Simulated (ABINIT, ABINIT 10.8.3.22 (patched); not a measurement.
# Excitons of BaTe (Fm-3m): kernels and approximations

Aim: the absorption spectrum of BaTe (Fm-3m) with electron-hole interaction, and what each part of the kernel does.

Method: PBE and many-body steps on it, plane waves, in ABINIT 10.8.3.22 (patched build).

Most raw output is cut from this account.

The database entry behind the starting cell differs from later determinations by our own check (about 0.2 % short), so it need not match the best structure at ambient conditions.

## Step 1: The starting structure

Symmetry: Fm-3m, No. 225, cubic system. The conventional cell has a = 6.986 Å, b = 6.986 Å, c = 6.986 Å, α = 90.00°, β = 90.00°, γ = 90.00°. Nearest to Ba lie 6 Te at 3.49 Å. Te has 6 Ba at 3.49 Å nearest. Farther neighbours and most contacts between anions are not listed.

As a file:

```cif
data_structure
_symmetry_space_group_name_H-M 'P 1'
_symmetry_Int_Tables_number 1
_cell_length_a 4.9398
_cell_length_b 4.9398
_cell_length_c 4.9398
_cell_angle_alpha 60.000
_cell_angle_beta 60.000
_cell_angle_gamma 60.000
_cell_volume 85.24
loop_
_atom_site_label
_atom_site_type_symbol
_atom_site_fract_x
_atom_site_fract_y
_atom_site_fract_z
_atom_site_occupancy
Ba1 Ba 0.00000 0.00000 0.00000 1
Te2 Te 0.50000 0.50000 0.50000 1
```

The cell and positions come from the Crystallography Open Database and are kept as given unless a step says otherwise. Spin-orbit coupling is left out unless a step names it.

## Step 2: Empty states on the mesh, 2×2×2 mesh, 58 bands

This step: ABINIT 10.8.3.22 (patched build); DFT, PBE, plane waves, norm-conserving pseudopotentials.

The sums over transitions need many empty states on a uniform mesh; this step solves for them.

Input file run.abi:

```
acell 3*1.0 Angstrom
rprim 
  -0.000000000000 3.493000000000 3.493000000000
  3.493000000000 -0.000000000000 3.493000000000
  3.493000000000 3.493000000000 -0.000000000000
ntypat 2
znucl 56 52
natom 2
typat 1 2
xred 
  0.000000000000 0.000000000000 0.000000000000
  0.500000000000 0.500000000000 0.500000000000
pp_dirpath "pseudos"
pseudos "Ba.upf, Te.upf"
ecut 34
ngkpt 2 2 2
nshiftk 1
shiftk 0 0 0
kptopt 1
chksymbreak 0
iscf -2
irdden 1
istwfk *1
nband 58
nbdbuf 4
tolwfr 1e-09
nstep 60
prtvol 0
indata_prefix "in"
outdata_prefix "out"
tmpdata_prefix "tmp"
```

Run with:

```bash
$ abinit run.abi > log
```

Wall time 26 s (1 MPI rank of Intel Xeon Platinum 8488C (Sapphire Rapids), shared host); peak memory 0.08 GiB.

This step gave:

| Property | Result |
| --- | --- |
| gap | 1.541 eV |
| k of the valence top | 0, 0, 0 |
| k of the conduction bottom | 0.5, 0.5, 0 |
| least direct gap | 1.914 eV |
| k points computed | 3 |
| lowest point of the top converged band, above the valence top | 29.48 eV |

On this mesh the gap is 1.541 eV.

The density comes from a self-consistent run that is not shown.

## Step 3: Screening, 2×2×2 mesh, 54 bands, screening to 98 eV

The RPA dielectric matrix is built and inverted for each q.

This step: RPA screening on PBE, plane waves, norm-conserving pseudopotentials.

Edit run.abi of step 2 so:

```diff
@@ -20,10 +20,11 @@
 chksymbreak 0
-iscf -2
-irdden 1
 istwfk *1
-nband 58
-nbdbuf 4
-tolwfr 1e-09
-nstep 60
-prtvol 0
+occopt 1
+irdwfk 1
+optdriver 3
+nband 54
+ecuteps 3.6
+inclvkb 2
+awtr 1
+symchi 1
 indata_prefix "in"
```

Run with:

```bash
$ abinit run.abi > log
```

The job ended after 6.7 s (1 MPI rank; peak memory 0.19 GiB).

Numbers from this step:

```
ε∞ with local fields, on this mesh, along the program's q direction : 11.44
the same without local fields                                       : 13.84
plasma frequency                                                    : 20.51 eV
plane waves in the screening matrix                                 : 169
```

Local fields lower ε∞ by 17 %. On a Γ-centred mesh this coarse the value itself is usually too large, while a short band sum pulls it down.

## Step 4: Self-energy, 2×2×2 mesh, 54 bands, screening to 98 eV

The self-energy is evaluated for the states that the input lists, and the levels follow from it, in one-shot runs by the linearised quasiparticle equation.

This step: G0W0 on PBE, plane waves, norm-conserving pseudopotentials.

Edit run.abi of step 3 so:

```diff
@@ -23,8 +23,17 @@
 irdwfk 1
-optdriver 3
+optdriver 4
 nband 54
+gwcalctyp 0
+ecutsigx 34
+symsigma 1
+nkptgw 2
+kptgw 
+  0.0000000000 0.0000000000 0.0000000000
+  0.5000000000 0.5000000000 0.0000000000
+bdgw 
+  11 17
+  12 15
 ecuteps 3.6
-inclvkb 2
-awtr 1
-symchi 1
+irdscr 1
+ppmodel 1
 indata_prefix "in"
```

Run with:

```bash
$ abinit run.abi > log
```

It took 6.3 s on 1 MPI rank; peak memory 0.24 GiB.

This step gave:

| Quantity | Value |
| --- | --- |
| G0W0 gap on the points computed | 2.626 eV |
| starting gap on the mesh | 1.541 eV |
| k of the valence top | 0, 0, 0 |
| k of the conduction bottom | 0.5, 0.5, 0 |
| least direct G0W0 gap on the computed points | 3.013 eV |

The gap on the mesh goes from 1.54 eV to 2.63 eV, a correction of +1.09 eV.

The gap opens by 1.085 eV; the next steps shift the empty bands rigidly by 1.085 eV.

## Step 5: Excitons

Light makes an electron and a hole together. The Bethe-Salpeter equation adds their screened attraction and their exchange, in a window of bands around the gap.

This step: Bethe-Salpeter equation on PBE with a scissors shift, plane waves, norm-conserving pseudopotentials.

Edit run.abi of step 4 so:

```diff
@@ -23,17 +23,17 @@
 irdwfk 1
-optdriver 4
-nband 54
-gwcalctyp 0
-ecutsigx 34
-symsigma 1
-nkptgw 2
-kptgw 
-  0.0000000000 0.0000000000 0.0000000000
-  0.5000000000 0.5000000000 0.0000000000
-bdgw 
-  11 17
-  12 15
+optdriver 99
+bs_calctype 1
+mbpt_sciss 1.085 eV
+bs_loband 11
+nband 19
+bs_exchange_term 1
+bs_coulomb_term 11
+bs_coupling 0
+bs_algorithm 1
+bs_freq_mesh 0 9 0.05 eV
+zcut 0.15 eV
 ecuteps 3.6
+ecutwfn 17
+inclvkb 2
 irdscr 1
-ppmodel 1
 indata_prefix "in"
```

Run with:

```bash
$ abinit run.abi > log
```

Run time: 3.9 s. Hardware: 1 MPI rank; peak memory 0.09 GiB.

This step gave:

```
direct gap of the transition levels                            : 2.999 eV
transitions in the window                                      : 144
first strong exciton (over a fiftieth of the strongest listed) : 2.680 eV
lowest state                                                   : 2.678 eV
binding of the lowest state below the direct gap               : 0.3209 eV
Coulomb term of one mesh cell                                  : 0.4062 eV
```

The binding is 0.79 times the screened Coulomb term of one mesh cell (0.41 eV), so it is not shown settled.

The lowest state lies at 2.678 eV, 0.321 eV under the direct gap.

Lines within 3 meV are set at the lowest of them, and the highest group, which the list may cut short, is left out. Lines of the exciton spectrum (strongest = 100):

| position (eV) | lines merged | oscillator strength, relative |
| --- | --- | --- |
| 2.679 | 3 | 3.9 |
| 2.735 | 1 | 45 |
| 2.763 | 2 | 77 |
| 3.412 | 1 | 0.0 |
| 3.417 | 1 | 0.0 |
| 3.527 | 1 | 0.0 |
| 3.714 | 3 | 100 |
| 3.750 | 3 | 0.5 |

The ε₂ has structure finer than the step of the table below, so its rows give means over 0.25 eV, whole bins alone (the curve runs from 0 to 9 eV). Peaks (eV: height): BSE 2.750: 33.6, 3.700: 28.6, 4.450: 21.9, 5.850: 25.3, 7.600: 7.78; no electron-hole interaction 3.000: 32.4, 4.050: 29.8, 4.650: 18.8, 6.150: 22.3, 7.850: 8.07; Kohn-Sham, no shift 1.900: 32.0, 2.950: 29.8, 3.600: 18.6, 5.050: 22.3, 6.750: 7.94, 8.050: 7.66.

Mean over the three Cartesian directions of q; broadening 0.15 eV; transition window only. Limits: finite bands, cutoff and mesh; exchange with frozen shells missing; no spin-orbit coupling; coarse k mesh; exciton not shown settled in the k mesh. The ε₂ by photon energy; means over each step:

| photon energy (eV) | BSE | no electron-hole interaction | Kohn-Sham, no shift |
| --- | --- | --- | --- |
| 0.25 | 0.0585 | 0.0447 | 0.146 |
| 0.50 | 0.122 | 0.0923 | 0.318 |
| 0.75 | 0.196 | 0.147 | 0.559 |
| 1.00 | 0.289 | 0.212 | 0.961 |
| 1.25 | 0.417 | 0.298 | 1.80 |
| 1.50 | 0.610 | 0.417 | 4.32 |
| 1.75 | 0.936 | 0.597 | 16.5 |
| 2.00 | 1.59 | 0.905 | 23.4 |
| 2.25 | 3.31 | 1.52 | 7.38 |
| 2.50 | 10.7 | 3.15 | 5.41 |
| 2.75 | 27.8 | 10.2 | 13.0 |
| 3.00 | 11.6 | 26.6 | 24.0 |
| 3.25 | 6.09 | 10.8 | 10.4 |
| 3.50 | 12.1 | 5.29 | 14.8 |
| 3.75 | 23.8 | 8.62 | 10.0 |
| 4.00 | 9.96 | 24.1 | 3.65 |
| 4.25 | 11.6 | 13.7 | 2.87 |
| 4.50 | 17.2 | 11.9 | 4.49 |
| 4.75 | 5.75 | 14.0 | 13.4 |
| 5.00 | 3.01 | 4.74 | 21.0 |
| 5.25 | 3.25 | 2.90 | 16.4 |
| 5.50 | 7.42 | 3.57 | 7.66 |
| 5.75 | 20.6 | 9.15 | 3.91 |
| 6.00 | 15.3 | 19.9 | 3.38 |
| 6.25 | 5.56 | 18.8 | 3.60 |
| 6.50 | 3.82 | 10.9 | 3.74 |
| 6.75 | 4.38 | 4.41 | 6.90 |
| 7.00 | 4.12 | 3.43 | 3.80 |
| 7.25 | 3.66 | 3.70 | 1.46 |
| 7.50 | 6.43 | 3.42 | 1.14 |
| 7.75 | 4.59 | 5.93 | 2.00 |
| 8.00 | 1.58 | 5.41 | 5.98 |
| 8.25 | 0.961 | 1.89 | 3.43 |
| 8.50 | 1.01 | 1.15 | 1.01 |
| 8.75 | 2.02 | 1.49 | 0.498 |

## Step 6: Triplet (no exchange term)

Edit run.abi of step 5 so:

```diff
@@ -28,3 +28,3 @@
 nband 19
-bs_exchange_term 1
+bs_exchange_term 0
 bs_coulomb_term 11
@@ -32,3 +32,3 @@
 bs_algorithm 1
-bs_freq_mesh 0 9 0.05 eV
+bs_freq_mesh 0 7 0.05 eV
 zcut 0.15 eV
```

Run with:

```bash
$ abinit run.abi > log
```

Run time: 3.9 s. Hardware: 1 MPI rank; peak memory 0.09 GiB.

The lowest triplet lies at 2.557 eV; without spin-orbit coupling triplets are dark, so no spectrum is read.

## Step 7: Beyond Tamm-Dancoff

Edit run.abi of step 6 so:

```diff
@@ -28,5 +28,5 @@
 nband 19
-bs_exchange_term 0
+bs_exchange_term 1
 bs_coulomb_term 11
-bs_coupling 0
+bs_coupling 1
 bs_algorithm 1
```

Run with:

```bash
$ abinit run.abi > log
```

Run time: 5.2 s. Hardware: 1 MPI rank; peak memory 0.09 GiB.

This step gave:

| Property | Result |
| --- | --- |
| direct gap of the transition levels | 2.999 eV |
| transitions in the window | 144 |
| lowest state | 2.68 eV |
| binding of the lowest state below the direct gap | 0.3193 eV |
| Coulomb term of one mesh cell | 0.4062 eV |

The binding is 0.79 times the screened Coulomb term of one mesh cell (0.41 eV), so it is not shown settled.

The lowest state lies at 2.680 eV, 0.319 eV under the direct gap.

The ε₂ has structure finer than the step of the table below, so its rows give means over 0.25 eV, whole bins alone (the curve runs from 0 to 6.95 eV). Peaks (eV: height): BSE 2.750: 30.9, 3.700: 27.4, 4.450: 19.3, 5.850: 22.7; no electron-hole interaction 3.000: 32.4, 4.050: 29.8, 4.650: 18.8, 6.150: 22.3; Kohn-Sham, no shift 1.900: 32.0, 2.950: 29.8, 3.600: 18.6, 5.050: 22.3, 6.750: 7.94.

Mean over the three Cartesian directions of q; broadening 0.15 eV; transition window only. Limits: finite bands, cutoff and mesh; exchange with frozen shells missing; no spin-orbit coupling; coarse k mesh; exciton not shown settled in the k mesh. The ε₂ by photon energy; means over each step:

```
photon energy (eV)     BSE  no electron-hole interaction  Kohn-Sham, no shift
              0.25  0.0543                        0.0447                0.146
              0.50   0.113                        0.0923                0.318
              0.75   0.182                         0.147                0.559
              1.00   0.269                         0.212                0.961
              1.25   0.388                         0.298                 1.80
              1.50   0.569                         0.417                 4.32
              1.75   0.876                         0.597                 16.5
              2.00    1.49                         0.905                 23.4
              2.25    3.14                          1.52                 7.38
              2.50    10.3                          3.15                 5.41
              2.75    25.6                          10.2                 13.0
              3.00    10.3                          26.6                 24.0
              3.25    5.63                          10.8                 10.4
              3.50    11.6                          5.29                 14.8
              3.75    22.7                          8.62                 10.0
              4.00    9.31                          24.1                 3.65
              4.25    10.8                          13.7                 2.87
              4.50    15.0                          11.9                 4.49
              4.75    4.96                          14.0                 13.4
              5.00    2.69                          4.74                 21.0
              5.25    2.97                          2.90                 16.4
              5.50    6.91                          3.57                 7.66
              5.75    18.8                          9.15                 3.91
              6.00    13.5                          19.9                 3.38
              6.25    4.91                          18.8                 3.60
              6.50    3.33                          10.9                 3.74
              6.75    3.77                          4.41                 6.90
```

## Step 8: RPA with local fields (no direct term)

Edit run.abi of step 7 so:

```diff
@@ -29,6 +29,6 @@
 bs_exchange_term 1
-bs_coulomb_term 11
-bs_coupling 1
-bs_algorithm 1
-bs_freq_mesh 0 7 0.05 eV
+bs_coulomb_term 0
+bs_coupling 0
+bs_algorithm 2
+bs_freq_mesh 0 9 0.05 eV
 zcut 0.15 eV
@@ -38,2 +38,4 @@
 irdscr 1
+bs_haydock_niter 300
+bs_haydock_tol -0.02 0
 indata_prefix "in"
```

Run with:

```bash
$ abinit run.abi > log
```

Run time: 2.6 s. Hardware: 1 MPI rank; peak memory 0.09 GiB.

Numbers from this step:

```yaml
direct_gap_of_the_transition_levels: 2.999 eV
transitions_in_the_window: 144
```

## Step 9: Model screening

Edit run.abi of step 8 so:

```diff
@@ -29,3 +29,3 @@
 bs_exchange_term 1
-bs_coulomb_term 0
+bs_coulomb_term 21
 bs_coupling 0
@@ -37,3 +37,4 @@
 inclvkb 2
-irdscr 1
+mdf_epsinf 11.44
+irdden 1
 bs_haydock_niter 300
```

Run with:

```bash
$ abinit run.abi > log
```

Run time: 4.6 s. Hardware: 1 MPI rank; peak memory 0.09 GiB.

This step gave:

```
direct gap of the transition levels : 2.999 eV
transitions in the window           : 144
Coulomb term of one mesh cell       : 0.4062 eV
```

## Step 10: Empty states on the mesh, 4×4×4 mesh, 27 bands

This step: DFT, PBE, plane waves, norm-conserving pseudopotentials.

Input file run.abi:

```
acell 3*1.0 Angstrom
rprim 
  -0.000000000000 3.493000000000 3.493000000000
  3.493000000000 -0.000000000000 3.493000000000
  3.493000000000 3.493000000000 -0.000000000000
ntypat 2
znucl 56 52
natom 2
typat 1 2
xred 
  0.000000000000 0.000000000000 0.000000000000
  0.500000000000 0.500000000000 0.500000000000
pp_dirpath "pseudos"
pseudos "Ba.upf, Te.upf"
ecut 34
ngkpt 4 4 4
nshiftk 1
shiftk 0.11 0.21 0.31
kptopt 3
chksymbreak 0
iscf -2
irdden 1
istwfk *1
nband 27
nbdbuf 4
tolwfr 1e-09
nstep 60
prtvol 0
indata_prefix "in"
outdata_prefix "out"
tmpdata_prefix "tmp"
```

Run with:

```bash
$ abinit run.abi > log
```

Run time: 2.4 min. Hardware: 1 MPI rank; peak memory 0.21 GiB.

Numbers from this step:

- gap: 1.631 eV
- k of the valence top: 0.0275, 0.0525, 0.0775
- k of the conduction bottom: 0.0275, -0.4475, -0.4225
- least direct gap: 1.986 eV
- k points computed: 64
- lowest point of the top converged band, above the valence top: 9.656 eV

On this mesh the gap is 1.631 eV.

## Step 11: Denser, shifted k mesh (4×4×4)

This step: Bethe-Salpeter equation on PBE with a scissors shift, plane waves, norm-conserving pseudopotentials.

Edit run.abi of step 10 so:

```diff
@@ -20,10 +20,23 @@
 chksymbreak 0
-iscf -2
+istwfk *1
+occopt 1
+irdwfk 1
+optdriver 99
+bs_calctype 1
+mbpt_sciss 1.085 eV
+bs_loband 11
+nband 19
+bs_exchange_term 1
+bs_coulomb_term 21
+bs_coupling 0
+bs_algorithm 2
+bs_freq_mesh 0 9 0.05 eV
+zcut 0.15 eV
+ecuteps 3
+ecutwfn 17
+inclvkb 2
+mdf_epsinf 11.44
 irdden 1
-istwfk *1
-nband 27
-nbdbuf 4
-tolwfr 1e-09
-nstep 60
-prtvol 0
+bs_haydock_niter 300
+bs_haydock_tol -0.02 0
 indata_prefix "in"
```

Run with:

```bash
$ abinit run.abi > log
```

The job ended after 2 min (1 MPI rank; peak memory 0.69 GiB).

This step gave:

| Item | Value |
| --- | --- |
| direct gap of the transition levels | 3.071 eV |
| transitions in the window | 1152 |
| Coulomb term of one mesh cell | 0.2031 eV |

## Step 12: Empty states on the mesh, 4×4×4 mesh, 27 bands

This step: DFT, PBE, plane waves, norm-conserving pseudopotentials.

Edit run.abi of step 11 so:

```diff
@@ -20,23 +20,10 @@
 chksymbreak 0
+iscf -2
+irdden 1
 istwfk *1
-occopt 1
-irdwfk 1
-optdriver 99
-bs_calctype 1
-mbpt_sciss 1.085 eV
-bs_loband 11
-nband 19
-bs_exchange_term 1
-bs_coulomb_term 21
-bs_coupling 0
-bs_algorithm 2
-bs_freq_mesh 0 9 0.05 eV
-zcut 0.15 eV
-ecuteps 3
-ecutwfn 17
-inclvkb 2
-mdf_epsinf 11.44
-irdden 1
-bs_haydock_niter 300
-bs_haydock_tol -0.02 0
+nband 27
+nbdbuf 4
+tolwfr 1e-09
+nstep 60
+prtvol 0
 indata_prefix "in"
```

Run with:

```bash
$ abinit run.abi > log
```

Wall time 2.4 min (1 MPI rank); peak memory 0.21 GiB.

This step gave:

| Quantity | Value |
| --- | --- |
| gap | 1.631 eV |
| k of the valence top | 0.0275, 0.0525, 0.0775 |
| k of the conduction bottom | 0.0275, -0.4475, -0.4225 |
| least direct gap | 1.986 eV |
| k points computed | 64 |
| lowest point of the top converged band, above the valence top | 9.656 eV |

On this mesh the gap is 1.631 eV.

## Step 13: Denser, shifted k mesh (4×4×4)

This step: Bethe-Salpeter equation on PBE with a scissors shift, plane waves, norm-conserving pseudopotentials.

Edit run.abi of step 12 so:

```diff
@@ -20,10 +20,23 @@
 chksymbreak 0
-iscf -2
+istwfk *1
+occopt 1
+irdwfk 1
+optdriver 99
+bs_calctype 1
+mbpt_sciss 1.085 eV
+bs_loband 11
+nband 19
+bs_exchange_term 1
+bs_coulomb_term 21
+bs_coupling 0
+bs_algorithm 2
+bs_freq_mesh 0 9 0.05 eV
+zcut 0.15 eV
+ecuteps 3
+ecutwfn 17
+inclvkb 2
+mdf_epsinf 11.44
 irdden 1
-istwfk *1
-nband 27
-nbdbuf 4
-tolwfr 1e-09
-nstep 60
-prtvol 0
+bs_haydock_niter 300
+bs_haydock_tol -0.02 0
 indata_prefix "in"
```

Run with:

```bash
$ abinit run.abi > log
```

It took 1.9 min on 1 MPI rank; peak memory 0.69 GiB.

Numbers from this step:

* direct gap of the transition levels: 3.071 eV
* transitions in the window: 1152
* Coulomb term of one mesh cell: 0.2031 eV

(Part 1 of 2 ends here.)

[Paths, hosts, dates, memory and timing lines, banners, echoed tables and standing remarks are left out of the program output.]

[Logs are printed without paths, hosts, clocks, repeated set-up lines and the standing remarks that a program may print on its own settings, such as how far it seeks lower states.]

[Runs of the session that timed out or met a known fault of the program may be left out.]

[Hosts, paths, dates, database ids (printed as entryN), source tags and the programs' standing remarks are cut or masked in the printed files.]

[G0W0 gaps are taken among the corrected bands and points alone; a level outside them can change the order at an edge.]

[Where the unnamed code stands beside ABINIT at settings called matched, ABINIT's density can come from a denser mesh and the files from another edition; pairs whose starting gaps differed by over 0.03 eV were left out, so agreement reads better than it is.]
